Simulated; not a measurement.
# Charge state −2 of N_i (6-fold void) in AlN (F-43m)

Wanted: the geometry of N_i (6-fold void) at charge −2 in AlN (F-43m), and the states that it brings. We take a cell of 54 host atoms with 1 N put in.

Program: an electronic-structure code. Level of theory: plane-wave PAW DFT, r2SCAN; relaxation and single points of a defect supercell at fixed charge in a uniform background. Results are calculated unless marked as measured.

## Step 1: Starting point

The cell holds 55 atoms: 27 Al and 28 N. Its edges and angles: a = 9.270 Å, b = 9.270 Å, c = 9.270 Å, α = 60.0°, β = 60.0°, γ = 60.0°. It derives from AlN (space group F-43m). Nearest the centre at fractional (0.875, 0.208, 0.208): N55 at 0.00 Å, N2 at 1.81 Å, N40 at 1.81 Å, N44 at 1.81 Å, Al7 at 1.81 Å, Al3 at 1.81 Å, Al45 at 1.81 Å, Al1 at 2.84 Å. The cell carries charge −2.

As a file:

```xyz
55
Lattice="0.0000 6.5546 6.5546 6.5546 0.0000 6.5546 6.5546 6.5546 0.0000" Properties=species:S:1:pos:R:3 pbc="T T T"
Al    0.0000    0.0000    0.0000
N     1.0924    1.0924    1.0924
Al    2.1849    2.1849    0.0000
N     3.2773    3.2773    1.0924
Al    4.3698    4.3698    0.0000
N     5.4622    5.4622    1.0924
Al    2.1849    0.0000    2.1849
N     3.2773    1.0924    3.2773
Al    4.3698    2.1849    2.1849
N     5.4622    3.2773    3.2773
Al    6.5546    4.3698    2.1849
N     7.6471    5.4622    3.2773
Al    4.3698    0.0000    4.3698
N     5.4622    1.0924    5.4622
Al    6.5546    2.1849    4.3698
N     7.6471    3.2773    5.4622
Al    8.7395    4.3698    4.3698
N     9.8320    5.4622    5.4622
Al    0.0000    2.1849    2.1849
N     1.0924    3.2773    3.2773
Al    2.1849    4.3698    2.1849
N     3.2773    5.4622    3.2773
Al    4.3698    6.5546    2.1849
N     5.4622    7.6471    3.2773
Al    2.1849    2.1849    4.3698
N     3.2773    3.2773    5.4622
Al    4.3698    4.3698    4.3698
N     5.4622    5.4622    5.4622
Al    6.5546    6.5546    4.3698
N     7.6471    7.6471    5.4622
Al    4.3698    2.1849    6.5546
N     5.4622    3.2773    7.6471
Al    6.5546    4.3698    6.5546
N     7.6471    5.4622    7.6471
Al    8.7395    6.5546    6.5546
N     9.8320    7.6471    7.6471
Al    0.0000    4.3698    4.3698
N     1.0924    5.4622    5.4622
Al    2.1849    6.5546    4.3698
N     3.2773    7.6471    5.4622
Al    4.3698    8.7395    4.3698
N     5.4622    9.8320    5.4622
Al    2.1849    4.3698    6.5546
N     3.2773    5.4622    7.6471
Al    4.3698    6.5546    6.5546
N     5.4622    7.6471    7.6471
Al    6.5546    8.7395    6.5546
N     7.6471    9.8320    7.6471
Al    4.3698    4.3698    8.7395
N     5.4622    5.4622    9.8320
Al    6.5546    6.5546    8.7395
N     7.6471    7.6471    9.8320
Al    8.7395    8.7395    8.7395
N     9.8320    9.8320    9.8320
N     2.7311    7.1009    7.1009
```

Known beforehand: the electronic dielectric constant, 4.64, and the static one, 8.52, computed on the host (DFPT, PBEsol, on the r2SCAN cell), and a cell off the functional's own equilibrium shifts the ionic part.

The cell's shortest repeat is 9.3 Å.

The total moment is held at 1 μB.

## Step 2: Geometry, r2SCAN

Each atom starts 0.05 Å or so off its site in a random direction: a symmetric start keeps its symmetry, and would miss off-centre moves and Jahn–Teller distortions. Forces are taken at one point at (¼, ¼, ¼). The cell holds 2 electrons more than the neutral one, with a uniform background that keeps it neutral on the whole. The electron count is odd, so at least one spin is unpaired; this run locks the moment at 1 μB.

qm2_M1.relax/input.yaml

```yaml
crystal:
  lattice:
    - [0.0, 6.55463774, 6.55463774]
    - [6.55463774, 0.0, 6.55463774]
    - [6.55463774, 6.55463774, 0.0]
  atoms:
    - { symbol: Al, position: [0.0, 0.0, 0.0] }
    - { symbol: "N", position: [0.08333333, 0.08333333, 0.08333333] }
    - { symbol: Al, position: [0.0, 0.0, 0.33333333] }
    - { symbol: "N", position: [0.08333333, 0.08333333, 0.41666667] }
    - { symbol: Al, position: [0.0, 0.0, 0.66666667] }
    - { symbol: "N", position: [0.08333333, 0.08333333, 0.75] }
    - { symbol: Al, position: [0.0, 0.33333333, 0.0] }
    - { symbol: "N", position: [0.08333333, 0.41666667, 0.08333333] }
    - { symbol: Al, position: [0.0, 0.33333333, 0.33333333] }
    - { symbol: "N", position: [0.08333333, 0.41666667, 0.41666667] }
    - { symbol: Al, position: [0.0, 0.33333333, 0.66666667] }
    - { symbol: "N", position: [0.08333333, 0.41666667, 0.75] }
    - { symbol: Al, position: [0.0, 0.66666667, 0.0] }
    - { symbol: "N", position: [0.08333333, 0.75, 0.08333333] }
    - { symbol: Al, position: [0.0, 0.66666667, 0.33333333] }
    - { symbol: "N", position: [0.08333333, 0.75, 0.41666667] }
    - { symbol: Al, position: [0.0, 0.66666667, 0.66666667] }
    - { symbol: "N", position: [0.08333333, 0.75, 0.75] }
    - { symbol: Al, position: [0.33333333, 0.0, 0.0] }
    - { symbol: "N", position: [0.41666667, 0.08333333, 0.08333333] }
    - { symbol: Al, position: [0.33333333, 0.0, 0.33333333] }
    - { symbol: "N", position: [0.41666667, 0.08333333, 0.41666667] }
    - { symbol: Al, position: [0.33333333, 0.0, 0.66666667] }
    - { symbol: "N", position: [0.41666667, 0.08333333, 0.75] }
    - { symbol: Al, position: [0.33333333, 0.33333333, 0.0] }
    - { symbol: "N", position: [0.41666667, 0.41666667, 0.08333333] }
    - { symbol: Al, position: [0.33333333, 0.33333333, 0.33333333] }
    - { symbol: "N", position: [0.41666667, 0.41666667, 0.41666667] }
    - { symbol: Al, position: [0.33333333, 0.33333333, 0.66666667] }
    - { symbol: "N", position: [0.41666667, 0.41666667, 0.75] }
    - { symbol: Al, position: [0.33333333, 0.66666667, 0.0] }
    - { symbol: "N", position: [0.41666667, 0.75, 0.08333333] }
    - { symbol: Al, position: [0.33333333, 0.66666667, 0.33333333] }
    - { symbol: "N", position: [0.41666667, 0.75, 0.41666667] }
    - { symbol: Al, position: [0.33333333, 0.66666667, 0.66666667] }
    - { symbol: "N", position: [0.41666667, 0.75, 0.75] }
    - { symbol: Al, position: [0.66666667, 0.0, 0.0] }
    - { symbol: "N", position: [0.75, 0.08333333, 0.08333333] }
    - { symbol: Al, position: [0.66666667, 0.0, 0.33333333] }
    - { symbol: "N", position: [0.75, 0.08333333, 0.41666667] }
    - { symbol: Al, position: [0.66666667, 0.0, 0.66666667] }
    - { symbol: "N", position: [0.75, 0.08333333, 0.75] }
    - { symbol: Al, position: [0.66666667, 0.33333333, 0.0] }
    - { symbol: "N", position: [0.75, 0.41666667, 0.08333333] }
    - { symbol: Al, position: [0.66666667, 0.33333333, 0.33333333] }
    - { symbol: "N", position: [0.75, 0.41666667, 0.41666667] }
    - { symbol: Al, position: [0.66666667, 0.33333333, 0.66666667] }
    - { symbol: "N", position: [0.75, 0.41666667, 0.75] }
    - { symbol: Al, position: [0.66666667, 0.66666667, 0.0] }
    - { symbol: "N", position: [0.75, 0.75, 0.08333333] }
    - { symbol: Al, position: [0.66666667, 0.66666667, 0.33333333] }
    - { symbol: "N", position: [0.75, 0.75, 0.41666667] }
    - { symbol: Al, position: [0.66666667, 0.66666667, 0.66666667] }
    - { symbol: "N", position: [0.75, 0.75, 0.75] }
    - { symbol: "N", position: [0.875, 0.208333, 0.208333] }
  host:
    repeats: [3, 3, 3]
    atoms:
      - { symbol: Al, position: [0.0, 0.0, 0.0] }
      - { symbol: "N", position: [0.25, 0.25, 0.25] }
total_charge: -2
basis:
  ecutwfc: 500
  xc_grid: 2
hamiltonian:
  xc: r2scan
kpoints:
  mp_grid: { grid: [1, 1, 1], shift: [0.25, 0.25, 0.25] }
magnetization:
  spin_polarized: true
  initial_magnetization: 1
  spin_locking: { lock_magnetization: hard }
scf:
  occupations: { method: fixed }
  max_iter: 100
output:
  forces: true
  charged_corrections:
    epsilon: 4.64
    static_epsilon: 8.52
    defect_position: [0.875, 0.208333, 0.208333]
relax:
  f_tol: 0.02
  max_steps: 80
  random_displacement: { amplitude: 0.05, seed: 8677 }
checkpoint:
  write: "../qm2_M1.relax.run"
  compress: false
  write_wavefunctions: true
  write_every: 100000
```

Run with:

```
> dft run input.yaml --threads 4 --pin off --max-ram 7536MiB --backend cpu --events-out ev --progress --plain --runs-dir out
```

Numbers of over 12 decimals in the logs are rounded to 6 here.

The log of the run:

```text
[... repeated set-up lines and file paths are left out, and long positions are rounded to six places ...]
Warning: This run holds its total moment fixed (magnetization.spin_locking.lock_magnetization: hard) and mixes its density by anderson or broyden (scf.mixing.algorithm, typed or taken by auto). [...]
Engine: dft, aarch64-unknown-linux-gnu
Pseudopotentials: kind: paw
Pseudopotential: Al, paw, valence charge 3, recommended cutoff 500 eV (meta_gga), Al.paw
Pseudopotential: N, paw, valence charge 5, recommended cutoff 500 eV (meta_gga), N.paw
Functional definition: r2SCAN
  parameter k0 = 0.174
  parameter k1 = 0.065
  parameter a1 = 4.9479
  exchange = r2scan_x(k0 = k0, k1 = k1, a1 = a1)
  correlation = r2scan_c
Crystal: 55 atoms, lattice volume = 563.217 Å³
Basis set: ecut = 500 eV, 14331 PW (Γ), exchange–correlation on 144×144×144 points (8 copies of the dense FFT grid, shifted against one another)
Bands: 167, of which v1, the nominal top of the filled ones, is band 112 counted from 1 (111 counted from 0)
Symmetry: 1 space group operations
k-points: 1
Non-local potential: Al, projectors of the file, l = 0: 2, l = 1: 2, l = 2: 1
Non-local potential: N, projectors of the file, l = 0: 2, l = 1: 2, l = 2: 1
PAW form: soft (Blöchl's): semilocal exchange-correlation on the pseudo side does not see the compensation charge
PAW frozen core: Al, regenerated for the run's functional (the file was generated under x = pbe(κ = 0.804, μ = 0.219515), c = pbe(β = 0.066725))
PAW frozen core: N, regenerated for the run's functional (the file was generated under x = pbe(κ = 0.804, μ = 0.219515), c = pbe(β = 0.066725))
PAW one-centre angular grid: Al, 302 points (default); XC on 160 Gauss nodes
PAW one-centre angular grid: N, 302 points (default); XC on 160 Gauss nodes
Initial density: superposition of atomic densities (chi_scale 0.1, normalization cell, long waves kept (reshape's long-wave potential 0.16 eV rms))
Starting moments: Σ|m| = 1 μB on 55 of 55 sites
Initial wavefunctions: pseudopotential atomic-orbital guess
Functional: x = r2scan, c = r2scan; τ floored in thin density (d = 2e-4 eV/Å³)
SCF iter   1: F=—  HF=-25440.160463 eV  |F-HF|=—  |Δ(HF+E_count)|=         —  Δρ=6.58e-2 (↑6.58e-2 ↓6.46e-2)  dr2=1.19e2  dr2_τ=3.94e0  dr2_m=3.23e-1  M=1.000 μB ∫|m|=1.010 μB  β_m=1.20  ethr=3.10e-3  ⟨swp⟩=5.0  Hψ=1078  notcnv=0  defer=102
preconditioner: auto → Resta (q_TF=auto, 2.338 Å⁻¹)  ε∞=3.4  [insulator: Δε(μ)=0.652 eV  Ē_g=15.234 eV  n_scr=112 (ndim 8)  ℏωp=23.4 eV  f_vac=0.000  ε∞_Penn≈3.4]
spin=Collinear: Resta preconditioning applied to the charge; magnetization (m = ρ↑ − ρ↓) channel mixes plain (no charge-response kernel on spin).
SCF iter   2: F=—  HF=-25419.114293 eV  |F-HF|=—  |Δ(HF+E_count)|=    2.10e1  Δρ=3.38e-2 (↑3.38e-2 ↓3.38e-2)  dr2=3.14e1  dr2_τ=3.12e-1  dr2_m=1.21e-2  M=1.000 μB ∫|m|=1.146 μB  β_m=1.20  ethr=3.10e-3  ⟨swp⟩=3.0  Hψ=587  notcnv=0  defer=106  κ⁻¹=1.0e0(r=1)
SCF iter   3: F=—  HF=-25416.279644 eV  |F-HF|=—  |Δ(HF+E_count)|=    2.83e0  Δρ=1.81e-2 (↑1.81e-2 ↓1.79e-2)  dr2=5.32e0  dr2_τ=4.92e-2  dr2_m=9.02e-3  M=1.000 μB ∫|m|=1.254 μB  β_m=1.20  ethr=3.10e-3  ⟨swp⟩=2.5  Hψ=525  notcnv=0  defer=104  κ⁻¹=6.6e-2(r=2)
SCF iter   4: F=—  HF=-25416.699289 eV  |F-HF|=—  |Δ(HF+E_count)|=   4.20e-1  Δρ=1.24e-2 (↑1.24e-2 ↓1.22e-2)  dr2=2.22e0  dr2_τ=4.48e-2  dr2_m=1.26e-2  M=1.000 μB ∫|m|=1.257 μB  β_m=1.20  ethr=2.38e-3  ⟨swp⟩=2.5  Hψ=392  notcnv=0  defer=104  κ⁻¹=4.8e-2(r=3)
SCF iter   5: F=—  HF=-25416.757195 eV  |F-HF|=—  |Δ(HF+E_count)|=   5.79e-2  Δρ=8.41e-3 (↑8.41e-3 ↓8.37e-3)  dr2=8.16e-1  dr2_τ=1.28e-2  dr2_m=8.11e-4  M=1.000 μB ∫|m|=1.262 μB  β_m=1.20  ethr=9.96e-4  ⟨swp⟩=1.5  Hψ=351  notcnv=0  defer=107  κ⁻¹=4.0e-3(r=4)
SCF iter   6: F=—  HF=-25416.837165 eV  |F-HF|=—  |Δ(HF+E_count)|=   8.00e-2  Δρ=1.57e-3 (↑1.43e-3 ↓1.57e-3)  dr2=3.86e-2  dr2_τ=7.62e-4  dr2_m=5.48e-4  M=1.000 μB ∫|m|=1.294 μB  β_m=1.20  ethr=3.66e-4  ⟨swp⟩=2.0  Hψ=245  notcnv=0  defer=107  κ⁻¹=3.7e-4(r=5)
SCF iter   7: F=—  HF=-25416.842453 eV  |F-HF|=—  |Δ(HF+E_count)|=   5.29e-3  Δρ=7.56e-4 (↑7.56e-4 ↓7.47e-4)  dr2=7.40e-3  dr2_τ=1.31e-4  dr2_m=2.49e-5  M=1.000 μB ∫|m|=1.308 μB  β_m=1.20  ethr=1.73e-5  ⟨swp⟩=2.0  Hψ=550  notcnv=0  defer=107  κ⁻¹=3.2e-5(r=6)
SCF iter   8: F=—  HF=-25416.844132 eV  |F-HF|=—  |Δ(HF+E_count)|=   1.68e-3  Δρ=2.68e-4 (↑2.68e-4 ↓2.59e-4)  dr2=8.65e-4  dr2_τ=2.00e-5  dr2_m=1.37e-5  M=1.000 μB ∫|m|=1.328 μB  β_m=1.20  ethr=3.32e-6  ⟨swp⟩=2.0  Hψ=433  notcnv=0  defer=107  κ⁻¹=6.7e-6(r=7)
SCF iter   9: F=—  HF=-25416.844808 eV  |F-HF|=—  |Δ(HF+E_count)|=   6.76e-4  Δρ=9.52e-5 (↑9.52e-5 ↓8.88e-5)  dr2=1.58e-4  dr2_τ=1.68e-6  dr2_m=1.84e-6  M=1.000 μB ∫|m|=1.338 μB  β_m=1.20  ethr=3.88e-7  ⟨swp⟩=2.0  Hψ=462  notcnv=0  defer=107  κ⁻¹=1.5e-6(r=8)
SCF iter  10: F=—  HF=-25416.844910 eV  |F-HF|=—  |Δ(HF+E_count)|=   1.02e-4  Δρ=4.79e-5 (↑4.79e-5 ↓4.72e-5)  dr2=3.97e-5  dr2_τ=4.39e-7  dr2_m=9.98e-7  M=1.000 μB ∫|m|=1.342 μB  β_m=1.20  ethr=7.10e-8  ⟨swp⟩=2.0  Hψ=458  notcnv=0  defer=107  κ⁻¹=1.0e-6(r=8)
[...]
relax step   9: F+E_penalty+E_count = -25425.20997648 eV  Δ(F+E_penalty+E_count) = -3.992e-2 eV  max|allowed force component| = 1.380e-1 eV/Å  Δτ_max = 0.0383 Å  (6 SCF iters, dr2 threshold 1.00e-4 eV, accepted)
relax step  10: F+E_penalty+E_count = -25425.21139127 eV  Δ(F+E_penalty+E_count) = -1.415e-3 eV  max|allowed force component| = 8.398e-2 eV/Å  Δτ_max = 0.0115 Å  (7 SCF iters, dr2 threshold 1.19e-6 eV, accepted)
relax step  11: F+E_penalty+E_count = -25425.21300000 eV  Δ(F+E_penalty+E_count) = -1.609e-3 eV  max|allowed force component| = 2.619e-2 eV/Å  Δτ_max = 0.0042 Å  (7 SCF iters, dr2 threshold 4.41e-7 eV, accepted)
[...]
relax step  12: F+E_penalty+E_count = -25425.21312780 eV  Δ(F+E_penalty+E_count) = -1.278e-4 eV  max|allowed force component| = 1.737e-2 eV/Å  Δτ_max = 0.0027 Å  (7 SCF iters, accepted)
NSCF: frozen V_eff on 1 k-points
the band table was solved once a step of the walk had ended and its energy, with any forces and stress, was formed, with the checks that follow a solve (1923 applications of the Hamiltonian). They found nothing against the state; [...]
iter 1 solved again at ethr=3.05e-12 eV; its pass at ethr=3.10e-3 eV (dr2=6.81e-9 eV) is discarded
SCF iter   1: F=—  HF=-25425.213128 eV  |F-HF|=—  |Δ(HF+E_count)|=         —  Δρ=7.86e-7 (↑7.86e-7 ↓6.74e-7)  dr2=6.80e-9  dr2_τ=1.28e-10  dr2_m=3.27e-10  M=1.000 μB ∫|m|=1.155 μB  β_m=1.20  ethr=3.05e-12  ⟨swp⟩=1.0  Hψ=934  notcnv=0
SCF iter   2: F=-25425.213128 eV  HF=-25425.213128 eV  |F-HF|=2.20e-9  |Δ(HF+E_count)|=   2.43e-9  Δρ=4.94e-7 (↑4.94e-7 ↓4.94e-7)  dr2=3.50e-9  dr2_τ=4.36e-11  dr2_m=1.56e-11  M=1.000 μB ∫|m|=1.155 μB  ethr=3.05e-12  ⟨swp⟩=2.5  Hψ=566  notcnv=0
SCF 13 converged in 2 iterations: F = -25425.213128 eV  dr2 = 3.50e-9
NSCF: frozen V_eff on 1 k-points
the band table was solved once a step of the walk had ended and its energy, with any forces and stress, was formed, with the checks that follow a solve (1301 applications of the Hamiltonian). They found nothing against the state; [...]
SCF converged after 2 iterations
Stability not checked: this state was not tested for a lower state beside it, because the mixer in use, unlike msr1, does not test its closes by its own steps (another_mixer; see scf.mixing.algorithm and scf.lower_state_search)
Magnetization: 1.0000 μB (112.0000 up, 111.0000 down)
Absolute magnetization: 1.1591 μB (∫|ρ↑−ρ↓|, with the PAW one-centre terms)
Spin contamination: 0.0057 ħ² per cell (⟨S²⟩ above its minimum at these occupations)
Per-site moments (μB) at R_I (Å): [(6.440572664118253e-5, 0.742721), (-0.00135084, 0.739895), (0.00230732, 0.744450), [... 52 left out ...]
Free energy (F): -25425.213128 eV
Harris-Foulkes:  -25425.213128 eV  (|F-HF|=2.20e-9)
Internal energy: -25425.213128 eV  (E = F + TS)
E sigma→0 (E₀):  -25425.213128 eV
Fermi energy:    8.663169 (↑ 8.615982, ↓ 8.663169) eV
--- Per-component energies (eV) ---
  E_band       = 368.839584
  E_kinetic    = 4528.992326
  E_local      = -6298.981793  (includes V_loc(G=0)·N_el)
  E_nonlocal   = 1520.436645
  E_hartree    = 2219.268612
  E_xc         = -2754.493751
  E_vxc        = -3337.746347  (∫ρ·V_xc dr)
  E_paw        = -16401.695832  (= ΣΔE_a)
  E_vpaw       = -661.669720  (= ΣTr[D̂ρ^β])
  E_aug_tail   = 0.000492  (compensation charges beyond the density's cutoff)
  E_vtau       = 179.270833  (kinetic-family band-sum trace: ∫τ·v_τ [+ j·A + Jᵃ·Aᵃ] dr)
  E_ewald      = -8236.289101
  E_core_change = -2.450726  (= ΣΔE_core)
  E_smearing   = -0.000000  (= −TS)
  E_closure    = 0.000000  (closes the sum)
  E_deformation_potential = -34.785481  (in the stress; not in F)
  Σ components = -25425.213128   (vs F -25425.213128, Δ=0.00e0)
--- Forces (eV/Å), atoms counted from 1 ---
  atom   1  Al     0.00118994     0.00124323     0.00088292
  atom   2  N     -0.00853136    -0.00066264     0.00009948
  atom   3  Al     0.00441417     0.00435880     0.00227619
  [... 3 atoms left out ...]
  atom   7  Al    -0.00548932    -0.00714956    -0.00150083
  [... 30 atoms left out ...]
  atom  38  N     -0.00098570    -0.00012043    -0.00001536
  atom  39  Al     0.00054277     0.00165290     0.00207724
  atom  40  N      0.00240017    -0.00278999    -0.00325910
  [... 3 atoms left out ...]
  atom  44  N     -0.00221811    -0.00758000     0.00150635
  atom  45  Al     0.00132045     0.00750402    -0.00267860
  [... 9 atoms left out ...]
  atom  55  N     -0.00609178    -0.00284554     0.01742635
  max |Σ_I F_I| component: 4.63e-2 eV/Å
--- Charged-cell corrections in eV (Makov–Payne, q = -2.000 e, ε = 8.520) ---
  F (periodic)     = -25425.213128  (uncorrected; the corrections below are reported, never added to it)
  E_corr1          = +1.182197  (monopole, q²α_M/2εL)
  F Makov-Payne    = -25424.030931  (F + E_corr1; no measured alignment; for a localised charge, not one spread in a band: unchecked)
  no potential alignment in this run, which stands beside a crystal: run the host's input off dft write-host-input, and read the two finished runs by dft place-levels (neither reads a slab, a wire or a sheet, whose cell leaves a vacuum)
--- Band table (eV) ---
  k-point 0 ↑: bands = ["-9.0050", "-8.3109", "-7.9829", "-7.7492", [... 159 left out ...] "18.7072", "18.9189", "18.9397", "19.1930"]
  k-point 0 ↓: bands = ["-8.9260", "-8.1707", "-7.8012", "-7.7296", [... 159 left out ...] "18.7172", "18.9243", "18.9440", "19.2102"]
--- Relaxed structure (12 steps of the walk, 12 accepted, 0 SCFs on fresh bases) ---
  F+E_penalty+E_count = -25425.21312780 eV   max|allowed force component| = 1.737e-2 eV/Å
  atoms:
    - { symbol: Al, position: [0.003123, -0.006162, -0.003867] }
    - { symbol: N, position: [0.102122, 0.064099, 0.063812] }
    - { symbol: Al, position: [0.007607, 0.010038, 0.322463] }
    [... 3 atoms left out ...]
    - { symbol: Al, position: [-0.010071, 0.322420, 0.011189] }
    [... 30 atoms left out ...]
    - { symbol: N, position: [0.750945, 0.083446, 0.080372] }
    - { symbol: Al, position: [0.668585, 0.001086, 0.330914] }
    - { symbol: N, position: [0.743883, 0.076299, 0.421903] }
    [... 3 atoms left out ...]
    - { symbol: N, position: [0.731570, 0.434644, 0.063813] }
    - { symbol: Al, position: [0.677558, 0.340165, 0.322426] }
    [... 9 atoms left out ...]
    - { symbol: N, position: [0.915587, 0.248105, 0.250191] }
```

Elapsed: 3.6 min, on 4 threads of Arm Neoverse V1, shared host; peak memory 1.8 GiB.

The steps of the relaxation:

```csv
step,energy less that of the first step (eV),largest force component (eV/Å)
1,0.0000,8.0004
2,-4.0631,5.2747
3,-6.2541,1.1028
4,-6.8999,1.6378
5,-7.5153,1.7176
6,-7.9391,0.8890
7,-8.2844,0.7370
8,-8.3251,0.7613
9,-8.3650,0.1380
10,-8.3664,0.0840
11,-8.3681,0.0262
12,-8.3682,0.0174
```

The atoms that moved most (Å, from the sites as typed, ahead of the random displacement, the mean shift of all atoms taken out):

```csv
atom,dx,dy,dz,length
N55,0.540,0.540,0.524,0.926
N44,-0.005,-0.249,-0.005,0.249
N2,-0.249,-0.005,-0.005,0.249
N46,0.236,-0.012,-0.009,0.236
N4,-0.012,0.235,-0.009,0.236
Al9,-0.027,-0.027,-0.139,0.144
Al7,0.007,0.007,-0.140,0.140
Al45,-0.022,-0.001,0.114,0.116
```

The largest force component ends at 0.0174 eV/Å, within the tolerance of 0.02 eV/Å. The energy fell by 8.37 eV, counted from the randomly displaced start.

Neighbours of N55 at the end:

```csv
atom,distance (Å)
Al9,1.802
Al45,1.804
Al3,1.805
Al7,1.811
N40,2.252
N8,2.274
N4,2.427
N46,2.427
N2,2.428
N44,2.428
```

(Part 1 of 2 ends here.)

[Logs are printed without paths, hosts, clocks, repeated set-up lines and the standing remarks that a program may print on its own settings, such as how far it seeks lower states.]

[Hosts, paths, dates, database ids (printed as entryN), source tags and the programs' standing remarks are cut or masked in the printed files.]

[A defect's name tells the site on which it was built; relaxed atoms can leave that site.]

[For some hosts the program warned that the k-mesh of the response run may be too coarse for force constants and the static dielectric constant; such warnings are not shown here.]
